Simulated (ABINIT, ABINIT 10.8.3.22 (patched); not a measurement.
# How the form of the self-energy moves the gap of BaTe (Fm-3m)

How much does the gap of BaTe (Fm-3m) depend on the approximation to the self-energy?

Main program and level: ABINIT 10.8.3.22 (patched build); LDA and many-body steps on it, plane waves.

The database entry behind the starting cell differs from later determinations by our own check (about 0.2 % short), so it need not match the best structure at ambient conditions.

### Step 1. Starting point

The structure is cubic, space group Fm-3m (No. 225). Conventional cell: a = 6.986 Å, b = 6.986 Å, c = 6.986 Å, α = 90.00°, β = 90.00°, γ = 90.00°. Ba has 6 Te at 3.49 Å nearest. Te has 6 Ba at 3.49 Å nearest. Farther neighbours and most contacts between anions are not listed.

The cell and positions come from the Crystallography Open Database and are kept as given unless a step says otherwise. Spin-orbit coupling is left out unless a step names it.

### Step 2. Empty states on the mesh, 2×2×2 mesh, 83 bands

This step: ABINIT 10.8.3.22 (patched build); DFT, LDA, plane waves, norm-conserving pseudopotentials.

The sums over transitions need many empty states on a uniform mesh; this step solves for them.

Contents of run.abi:

```
acell 3*1.0 Angstrom
rprim 
  -0.000000000000 3.493000000000 3.493000000000
  3.493000000000 -0.000000000000 3.493000000000
  3.493000000000 3.493000000000 -0.000000000000
ntypat 2
znucl 56 52
natom 2
typat 1 2
xred 
  0.000000000000 0.000000000000 0.000000000000
  0.500000000000 0.500000000000 0.500000000000
pp_dirpath "pseudos"
pseudos "Ba.upf, Te.upf"
ecut 34
ngkpt 2 2 2
nshiftk 1
shiftk 0 0 0
kptopt 1
chksymbreak 0
iscf -2
irdden 1
istwfk *1
nband 83
nbdbuf 6
tolwfr 1e-09
nstep 60
prtvol 0
indata_prefix "in"
outdata_prefix "out"
tmpdata_prefix "tmp"
```

Launch:

```sh
$ abinit run.abi > log
```

Numbers of over 12 decimals in the logs are rounded to 6 here.

The log of the run:

```text
.Version 10.8.3.22 of ABINIT. v10.8.2 released Aug 2026.

 Symmetries : space group Fm -3 m (#225); Bravais cF (face-center cubic)
[... echo of the input left out ...]
== DATASET  1 ==================================================================
-   mpi_nproc: 1, omp_nthreads: -1 (-1 if OMP is not activated)

--- !DatasetInfo
iteration_state: {dtset: 1, }
dimensions: {natom: 2, nkpt: 3, mband: 83, nsppol: 1, nspinor: 1, nspden: 1, mpw: 5577, }
cutoff_energies: {ecut:  34.0, pawecutdg:  -1.0, }
[...]
1.42674    1.42674    1.42674    1.49439    1.49439    1.64038    1.64038    1.64038
   1.70760    1.76450    1.76744    1.76744    1.76744    1.77354    1.77354    1.77354
   1.79002    1.79002    1.79002
 prteigrs : prtvol=0 or 1, do not print more k-points.

== END DATASET(S) ==============================================================
================================================================================

 -outvars: echo values of variables after computation  --------
            nband          83
             nkpt           3
          spgroup         225
 [... the other variables as echoed above ...]

 Calculation completed.
```

Run time: 20 s. Hardware: 1 MPI rank of AMD EPYC 9R45 (Zen 5), shared host; peak memory 0.09 GiB.

This step gave:

```
gap                                                           : 1.423 eV
k of the valence top                                          : 0, 0, 0
k of the conduction bottom                                    : 0.5, 0.5, 0
least direct gap                                              : 1.800 eV
k points computed                                             : 3
lowest point of the top converged band, above the valence top : 41.77 eV
```

On this mesh the gap is 1.423 eV.

The density comes from a self-consistent run that is not shown.

### Step 3. Screening, 2×2×2 mesh, 77 bands, screening to 122.5 eV

The RPA dielectric matrix is built and inverted for each q.

This step: RPA screening on LDA, plane waves, norm-conserving pseudopotentials.

run.abi: that of step 2 with these lines changed.

```diff
@@ -20,10 +20,11 @@
 chksymbreak 0
-iscf -2
-irdden 1
 istwfk *1
-nband 83
-nbdbuf 6
-tolwfr 1e-09
-nstep 60
-prtvol 0
+occopt 1
+irdwfk 1
+optdriver 3
+nband 77
+ecuteps 4.5
+inclvkb 2
+awtr 1
+symchi 1
 indata_prefix "in"
```

Launch:

```sh
$ abinit run.abi > log
```

The log of the run:

```text
.Version 10.8.3.22 of ABINIT. v10.8.2 released Aug 2026.

 Symmetries : space group Fm -3 m (#225); Bravais cF (face-center cubic)
[... echo of the input left out ...]
== DATASET  1 ==================================================================
-   mpi_nproc: 1, omp_nthreads: -1 (-1 if OMP is not activated)

--- !DatasetInfo
iteration_state: {dtset: 1, }
dimensions: {natom: 2, nkpt: 3, mband: 77, nsppol: 1, nspinor: 1, nspden: 1, mpw: 5577, }
cutoff_energies: {ecut:  34.0, pawecutdg:  -1.0, }
electrons: {nelect:   2.60000000E+01, charge:   0.00000000E+00, occopt:   1.00000000E+00, tsmear:   1.00000000E-02, }

 SCREENING: Calculation of the susceptibility and dielectric matrices

 Based on a program developped by R.W. Godby, V. Olevano, G. Onida, and L. Reining.
 Incorporated in ABINIT by V. Olevano, G.-M. Rignanese, and M. Torrent.
.Using double precision arithmetic ; gwpc =  8

[... cell and pseudopotentials left out ...]
--------------------------------------------------------------------------------

 ==== K-mesh for the wavefunctions ====
 Number of points in the irreducible wedge :     3
[... list of points left out ...]
 Together with 48 symmetry operations and time-reversal symmetry
 yields     8 points in the full Brillouin Zone.

 ==== Q-mesh for the screening function ====
 Number of points in the irreducible wedge :     3
[... list of points left out ...]
 Together with 48 symmetry operations and time-reversal symmetry
 yields     8 points in the full Brillouin Zone.

 setmesh: FFT mesh size selected  =    36x   36x   36
          total number of points  =        46656

 vcoul_init : cutoff-mode = AUXILIARY_FUNCTION
 q-points for optical limit:   1
     1)      0.000010    0.000020    0.000030

- screening: taking advantage of time-reversal symmetry
- Maximum band index for partially occupied states nbvw = 13
- Remaining bands to be divided among processors   nbcw = 64
- Number of bands treated by each node ~64

 Number of electrons calculated from density =   26.0000; Expected =   26.0000
 average of density, n =  0.045201
 r_s =    1.7415
 omega_plasma =   20.5084 [eV]

 calculating chi0 at frequencies [eV] :
  1    0.000000E+00    0.000000E+00
  2    0.000000E+00    2.050837E+01

--------------------------------------------------------------------------------
  q-point number  1        q = ( 0.000000, 0.000000, 0.000000) [r.l.u.]
--------------------------------------------------------------------------------
[... chi0 elements left out ...]
 For q-point:  0.000010 0.000020 0.000030
  dielectric constant =  12.9492
  dielectric constant without local fields =  15.6053

  Average fulfillment of the sum rule on Im[epsilon] for q-point    1 :     62.11  [%]
[... wings left out ...]
  q-point number  2        q = ( 0.500000, 0.000000, 0.000000) [r.l.u.]
--------------------------------------------------------------------------------
[... chi0 elements left out ...]
  Average fulfillment of the sum rule on Im[epsilon] for q-point    2 :     70.82  [%]

 [... 1 further q-points ...]
```

Run time: 5.5 s. Hardware: 1 MPI rank; peak memory 0.27 GiB.

This step gave:

```
ε∞ with local fields, on this mesh, along the program's q direction : 12.95
the same without local fields                                       : 15.61
plasma frequency                                                    : 20.51 eV
plane waves in the screening matrix                                 : 259
```

Local fields lower ε∞ by 17 %. On a Γ-centred mesh this coarse the value itself is usually too large, while a short band sum pulls it down.

### Step 4. G0W0, Godby-Needs plasmon pole

The self-energy is evaluated for the states that the input lists, and the levels follow from it, in one-shot runs by the linearised quasiparticle equation.

This step: G0W0 on LDA, plane waves, norm-conserving pseudopotentials.

run.abi: that of step 3 with these lines changed.

```diff
@@ -23,8 +23,17 @@
 irdwfk 1
-optdriver 3
+optdriver 4
 nband 77
+gwcalctyp 0
+ecutsigx 34
+symsigma 1
+nkptgw 2
+kptgw 
+  0.0000000000 0.0000000000 0.0000000000
+  0.5000000000 0.5000000000 0.0000000000
+bdgw 
+  11 17
+  12 15
 ecuteps 4.5
-inclvkb 2
-awtr 1
-symchi 1
+irdscr 1
+ppmodel 1
 indata_prefix "in"
```

Launch:

```sh
$ abinit run.abi > log
```

The log of the run:

```text
.Version 10.8.3.22 of ABINIT. v10.8.2 released Aug 2026.

 Symmetries : space group Fm -3 m (#225); Bravais cF (face-center cubic)
[... echo of the input left out ...]
== DATASET  1 ==================================================================
-   mpi_nproc: 1, omp_nthreads: -1 (-1 if OMP is not activated)

--- !DatasetInfo
iteration_state: {dtset: 1, }
dimensions: {natom: 2, nkpt: 3, mband: 77, nsppol: 1, nspinor: 1, nspden: 1, mpw: 5577, }
cutoff_energies: {ecut:  34.0, pawecutdg:  -1.0, }
electrons: {nelect:   2.60000000E+01, charge:   0.00000000E+00, occopt:   1.00000000E+00, tsmear:   1.00000000E-02, }

 SIGMA: Calculation of the GW corrections

 Based on a program developped by R.W. Godby, V. Olevano, G. Onida, and L. Reining.
 Incorporated in ABINIT by V. Olevano, G.-M. Rignanese, and M. Torrent.
.Using double precision arithmetic ; gwpc =  8

[... cell and pseudopotentials left out ...]
--------------------------------------------------------------------------------

 ==== K-mesh for the wavefunctions ====
 Number of points in the irreducible wedge :     3
[... list of points left out ...]
 Together with 48 symmetry operations and time-reversal symmetry
 yields     8 points in the full Brillouin Zone.

 ==== Q-mesh for screening function ====
 Number of points in the irreducible wedge :     3
[... list of points left out ...]
 Together with 48 symmetry operations and time-reversal symmetry
 yields     8 points in the full Brillouin Zone.

 vcoul_init : cutoff-mode = AUXILIARY_FUNCTION
 q-points for optical limit:   1
     1)      0.000010    0.000020    0.000030
 setmesh: FFT mesh size selected  =    50x   50x   50
          total number of points  =       125000

 Number of electrons calculated from density =   26.0000; Expected =   26.0000
 average of density, n =  0.045201
 r_s =    1.7415
 omega_plasma =   20.5084 [eV]

 === KS Band Gaps ===
  >>>> For spin  1
   Minimum direct gap =   1.7997 [eV], located at k-point      :   0.5000  0.5000  0.0000
   Fundamental gap    =   1.4233 [eV], Top of valence bands at :   0.0000  0.0000  0.0000
                                       Bottom of conduction at :   0.5000  0.5000  0.0000
 SIGMA fundamental parameters:
 PLASMON POLE MODEL  1
 number of plane-waves for SigmaX                 5577
 number of plane-waves for SigmaC and W            259
 number of plane-waves for wavefunctions          5577
 number of bands                                    77
 number of independent spin polarizations            1
 number of spinorial components                      1
 number of k-points in IBZ                           3
 number of q-points in IBZ                           3
 number of symmetry operations                      48
 number of k-points in BZ                            8
 number of q-points in BZ                            8
 number of frequencies for dSigma/dE                 9
 frequency step for dSigma/dE [eV]                0.25
 number of omega for Sigma on real axis              0
 max omega for Sigma on real axis  [eV]           0.00
 zcut for avoiding poles [eV]                     0.10

 EPSILON^-1 parameters (SCR file):
 dimension of the eps^-1 matrix on file            259
 dimension of the eps^-1 matrix used               259
 number of plane-waves for wavefunctions          5577
 number of bands                                    77
 number of q-points in IBZ                           3
 number of frequencies                               2
 number of real frequencies                          1
 number of imag frequencies                          1

 matrix elements of self-energy operator (all in [eV])

 Perturbative Calculation

--- !SelfEnergy_ee
iteration_state: {dtset: 1, }
kpoint     : [   0.000,    0.000,    0.000, ]
spin       : 1
KS_gap     :    2.707
QP_gap     :    3.974
Delta_QP_KS:    1.267
data: !SigmaeeData |
     Band     E0 <VxcDFT>   SigX SigC(E0)      Z dSigC/dE  Sig(E)    E-E0       E
       11   3.431 -11.873 -14.606   2.059   0.796  -0.256 -12.409  -0.536   2.895
       12   3.431 -11.873 -14.606   2.059   0.796  -0.256 -12.409  -0.536   2.895
       13   3.431 -11.873 -14.606   2.059   0.796  -0.256 -12.409  -0.536   2.895
       14   6.138  -8.610  -4.184  -3.534   0.819  -0.221  -7.879   0.731   6.868
       15   6.284  -8.721  -4.018  -3.629   0.811  -0.233  -7.850   0.872   7.155
       16   6.284  -8.721  -4.018  -3.629   0.811  -0.233  -7.850   0.872   7.155
       17   6.284  -8.721  -4.018  -3.629   0.811  -0.233  -7.850   0.872   7.155

--- !SelfEnergy_ee
iteration_state: {dtset: 1, }
kpoint     : [   0.500,    0.500,    0.000, ]
spin       : 1
KS_gap     :    1.800
QP_gap     :    3.037
Delta_QP_KS:    1.238
data: !SigmaeeData |
     Band     E0 <VxcDFT>   SigX SigC(E0)      Z dSigC/dE  Sig(E)    E-E0       E
       12   3.054 -11.568 -14.271   2.029   0.796  -0.256 -12.105  -0.537   2.517
       13   3.054 -11.568 -14.271   2.029   0.796  -0.256 -12.105  -0.537   2.517
       14   4.854  -7.880  -3.625  -3.395   0.815  -0.227  -7.179   0.701   5.555
       15   7.876 -10.586  -5.526  -3.658   0.810  -0.235  -9.451   1.135   9.012

== END DATASET(S) ==============================================================
================================================================================

 -outvars: echo values of variables after computation  --------
           etotal      0.0000000000E+00
            nband          77
             nkpt           3
          spgroup         225
 [... the other variables as echoed above ...]

 Calculation completed.
```

The job ended after 7.8 s (1 MPI rank; peak memory 0.3 GiB).

Numbers from this step:

```
G0W0 gap on the points computed              : 2.660 eV
starting gap on the mesh                     : 1.423 eV
k of the valence top                         : 0, 0, 0
k of the conduction bottom                   : 0.5, 0.5, 0
Z at the valence top                         : 0.796
Z at the conduction bottom                   : 0.815
least direct G0W0 gap on the computed points : 3.038 eV
```

The gap on the mesh goes from 1.42 eV to 2.66 eV, a correction of +1.24 eV.

### Step 5. G0W0, Hybertsen-Louie plasmon pole

run.abi: that of step 4 with these lines changed.

```diff
@@ -37,3 +37,3 @@
 irdscr 1
-ppmodel 1
+ppmodel 2
 indata_prefix "in"
```

Launch:

```sh
$ abinit run.abi > log
```

The log of the run:

```text
.Version 10.8.3.22 of ABINIT. v10.8.2 released Aug 2026.

 Symmetries : space group Fm -3 m (#225); Bravais cF (face-center cubic)
[... echo of the input left out ...]
== DATASET  1 ==================================================================
-   mpi_nproc: 1, omp_nthreads: -1 (-1 if OMP is not activated)

--- !DatasetInfo
iteration_state: {dtset: 1, }
dimensions: {natom: 2, nkpt: 3, mband: 77, nsppol: 1, nspinor: 1, nspden: 1, mpw: 5577, }
cutoff_energies: {ecut:  34.0, pawecutdg:  -1.0, }
electrons: {nelect:   2.60000000E+01, charge:   0.00000000E+00, occopt:   1.00000000E+00, tsmear:   1.00000000E-02, }

 SIGMA: Calculation of the GW corrections

 Based on a program developped by R.W. Godby, V. Olevano, G. Onida, and L. Reining.
 Incorporated in ABINIT by V. Olevano, G.-M. Rignanese, and M. Torrent.
.Using double precision arithmetic ; gwpc =  8

[... cell and pseudopotentials left out ...]
--------------------------------------------------------------------------------

 ==== K-mesh for the wavefunctions ====
 Number of points in the irreducible wedge :     3
[... list of points left out ...]
 Together with 48 symmetry operations and time-reversal symmetry
 yields     8 points in the full Brillouin Zone.

 ==== Q-mesh for screening function ====
 Number of points in the irreducible wedge :     3
[... list of points left out ...]
 Together with 48 symmetry operations and time-reversal symmetry
 yields     8 points in the full Brillouin Zone.

 vcoul_init : cutoff-mode = AUXILIARY_FUNCTION
 q-points for optical limit:   1
     1)      0.000010    0.000020    0.000030
 setmesh: FFT mesh size selected  =    50x   50x   50
          total number of points  =       125000

 Number of electrons calculated from density =   26.0000; Expected =   26.0000
[...]
number of omega for Sigma on real axis              0
 max omega for Sigma on real axis  [eV]           0.00
 zcut for avoiding poles [eV]                     0.10

 EPSILON^-1 parameters (SCR file):
 dimension of the eps^-1 matrix on file            259
 dimension of the eps^-1 matrix used               259
 number of plane-waves for wavefunctions          5577
 number of bands                                    77
 number of q-points in IBZ                           3
 number of frequencies                               2
 number of real frequencies                          1
 number of imag frequencies                          1

 matrix elements of self-energy operator (all in [eV])

 Perturbative Calculation

--- !SelfEnergy_ee
iteration_state: {dtset: 1, }
kpoint     : [   0.000,    0.000,    0.000, ]
spin       : 1
KS_gap     :    2.707
QP_gap     :    3.930
Delta_QP_KS:    1.223
data: !SigmaeeData |
     Band     E0 <VxcDFT>   SigX SigC(E0)      Z dSigC/dE  Sig(E)    E-E0       E
       11   3.431 -11.873 -14.606   1.885   0.841  -0.189 -12.586  -0.713   2.718
       12   3.431 -11.873 -14.606   1.885   0.841  -0.189 -12.586  -0.713   2.718
       13   3.431 -11.873 -14.606   1.885   0.841  -0.189 -12.586  -0.713   2.718
[...]
--- !SelfEnergy_ee
iteration_state: {dtset: 1, }
kpoint     : [   0.500,    0.500,    0.000, ]
spin       : 1
KS_gap     :    1.800
QP_gap     :    3.056
Delta_QP_KS:    1.256
data: !SigmaeeData |
     Band     E0 <VxcDFT>   SigX SigC(E0)      Z dSigC/dE  Sig(E)    E-E0       E
[...]
14   4.854  -7.880  -3.625  -3.631   0.852  -0.174  -7.348   0.532   5.386
       15   7.876 -10.586  -5.526  -3.811   0.848  -0.180  -9.527   1.059   8.936

== END DATASET(S) ==============================================================
================================================================================

 -outvars: echo values of variables after computation  --------
           etotal      0.0000000000E+00
            nband          77
             nkpt           3
          spgroup         225
 [... the other variables as echoed above ...]

 Calculation completed.
```

It took 7.8 s on 1 MPI rank; peak memory 0.3 GiB.

Numbers from this step:

* G0W0 gap on the points computed: 2.668 eV
* starting gap on the mesh: 1.423 eV
* k of the valence top: 0, 0, 0
* k of the conduction bottom: 0.5, 0.5, 0
* Z at the valence top: 0.841
* Z at the conduction bottom: 0.852
* least direct G0W0 gap on the computed points: 3.056 eV

Against G0W0 in ABINIT (2×2×2 mesh, 77 bands, screening to 122.5 eV, Godby-Needs plasmon pole), the gap moves by +0.008 eV.

### Step 6. G0W0, von der Linden-Horsch plasmon pole

run.abi: that of step 5 with these lines changed.

```diff
@@ -37,3 +37,3 @@
 irdscr 1
-ppmodel 2
+ppmodel 3
 indata_prefix "in"
```

Launch:

```sh
$ abinit run.abi > log
```

The log of the run:

```text
.Version 10.8.3.22 of ABINIT. v10.8.2 released Aug 2026.

 Symmetries : space group Fm -3 m (#225); Bravais cF (face-center cubic)
[... echo of the input left out ...]
== DATASET  1 ==================================================================
-   mpi_nproc: 1, omp_nthreads: -1 (-1 if OMP is not activated)

--- !DatasetInfo
iteration_state: {dtset: 1, }
dimensions: {natom: 2, nkpt: 3, mband: 77, nsppol: 1, nspinor: 1, nspden: 1, mpw: 5577, }
cutoff_energies: {ecut:  34.0, pawecutdg:  -1.0, }
[...]
Band     E0 <VxcDFT>   SigX SigC(E0)      Z dSigC/dE  Sig(E)    E-E0       E
[...]
14   4.854  -7.880  -3.625  -3.732   0.863  -0.158  -7.428   0.451   5.305
       15   7.876 -10.586  -5.526  -3.859   0.854  -0.171  -9.560   1.026   8.902

== END DATASET(S) ==============================================================
================================================================================

 -outvars: echo values of variables after computation  --------
           etotal      0.0000000000E+00
            nband          77
             nkpt           3
          spgroup         225
 [... the other variables as echoed above ...]

 Calculation completed.
```

Wall time 3.9 s (1 MPI rank); peak memory 0.3 GiB.

This step gave:

```yaml
g0w0_gap_on_the_points_computed: 2.707 eV
starting_gap_on_the_mesh: 1.423 eV
k_of_the_valence_top: 0, 0, 0
k_of_the_conduction_bottom: 0.5, 0.5, 0
least_direct_g0w0_gap_on_the_computed_points: 3.102 eV
```

Against G0W0 in ABINIT (2×2×2 mesh, 77 bands, screening to 122.5 eV, Godby-Needs plasmon pole), the gap moves by +0.047 eV.

(Part 1 of 3 ends here.)

[Paths, hosts, dates, memory and timing lines, banners, echoed tables and standing remarks are left out of the program output.]

[Logs are printed without paths, hosts, clocks, repeated set-up lines and the standing remarks that a program may print on its own settings, such as how far it seeks lower states.]

[Runs of the session that timed out or met a known fault of the program may be left out.]

[Hosts, paths, dates, database ids (printed as entryN), source tags and the programs' standing remarks are cut or masked in the printed files.]

[G0W0 gaps are taken among the corrected bands and points alone; a level outside them can change the order at an edge.]

[Where the unnamed code stands beside ABINIT at settings called matched, ABINIT's density can come from a denser mesh and the files from another edition; pairs whose starting gaps differed by over 0.03 eV were left out, so agreement reads better than it is.]
